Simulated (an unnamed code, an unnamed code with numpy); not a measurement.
## TiO2: Seebeck coefficient, 300 K against p-type doping, fitted and tested on a withheld row

System: TiO2, 4 Ti and 8 O in the cell, space group Pnma. Cell as run: a = 9.389, b = 2.945, c = 4.899 Å, angles 90.0, 90.0, 90.0°, 12 atoms. From the study “TiO2: band edges, effective masses and transport”.

Method: DFT PBEsol, scalar-relativistic, plane waves, PAW; PAW set soft_1 (unnamed code). Settings shared by all rows: cutoff 600 eV. Semilocal functionals usually give gaps that are too small, and light masses that are too light along with them.

Boltzmann transport in rigid bands with a constant relaxation time, without phonon drag. Mean of the diagonal.

Computed values, one withheld:

| p-type doping (cm⁻³) | Seebeck coefficient, 300 K (μV/K) |
| --- | --- |
| 1.000e17 | 850.9 |
| 1.000e18 | ? |
| 3.000e18 | 558.0 |
| 1.000e19 | 454.8 |
| 3.000e19 | 361.8 |
| 1.000e20 | 263.6 |
| 3.000e20 | 183.3 |
| 1.000e21 | 110.1 |

**Question.** Fit the rows given and predict the Seebeck coefficient, 300 K at p-type doping = 1.000e18 cm⁻³.

**Law.** For a non-degenerate semiconductor the Seebeck coefficient moves by (k/e) ln 10 = 198 μV/K for each decade of carriers, a straight line in log10 n. Only rows with |S| over 200 μV/K (a picked bound, near the onset of degeneracy) and past any maximum of |S| are used. In symbols, S = c0 + c1 log10 n, with Seebeck coefficient, 300 K in μV/K.

**Fit.** Least squares on 5 rows: the means are 18.7908 for log10 n and 497.82 for the value; the sums about the means are Sxx = 5.28223 and Sxy = -1036.74. So c1 = Sxy/Sxx = -196.268 and c0 = 497.82 − c1 × 18.7908 = 4185.86.

```csv
p-type doping (cm⁻³),log10 n,computed,fit,computed − fit
1.000e17,17,850.9,849.30,1.60
3.000e18,18.477,558.0,559.42,-1.42
1.000e19,19,454.8,456.77,-1.97
3.000e19,19.477,361.8,363.15,-1.35
1.000e20,20,263.6,260.50,3.10
```

The slope is -196 μV/K a decade, 99 % of the non-degenerate 198.

**Prediction.** At p-type doping = 1.000e18 cm⁻³, log10 n = 18, so the law predicts 653.04 μV/K. The computed value is 652.5 μV/K, 0.54 below the prediction (0.1 % of it). The row lies between fitted rows, so this is an interpolation. The miss is smaller than the rms residual of the fit, 1.99.

Measured cost of this study's runs, whether or not they are used above (unnamed code, PBEsol, TiO2, 12 atoms, cutoff 600 eV), all on 4 threads of Arm Neoverse V2, shared host:

| run | k-mesh | dense mesh | runs | wall time |
| --- | --- | --- | --- | --- |
| SCF | 2×6×4 | – | 1 | 6.5 s |
| cell relaxation | 4×8×6 | – | 2 | 35 s to 3.5 min each |
| SCF, dense-mesh levels and bands, from a saved state | 4×8×6 | 6×14×10 | 1 | 54 s |
| SCF and states at listed k-points, from a saved state | 4×8×6 | – | 3 | 21 to 39 s each |

Each time is that of one step. Some steps read the files of earlier runs, which need not all be listed here.

[Launcher and loader lines and one remark on files are left out of these logs.]

[Logs are printed without paths, hosts, clocks, repeated set-up lines and the standing remarks that a program may print on its own settings, such as how far it seeks lower states.]

[Hosts, paths, dates, database ids (printed as entryN), source tags and the programs' standing remarks are cut or masked in the printed files.]
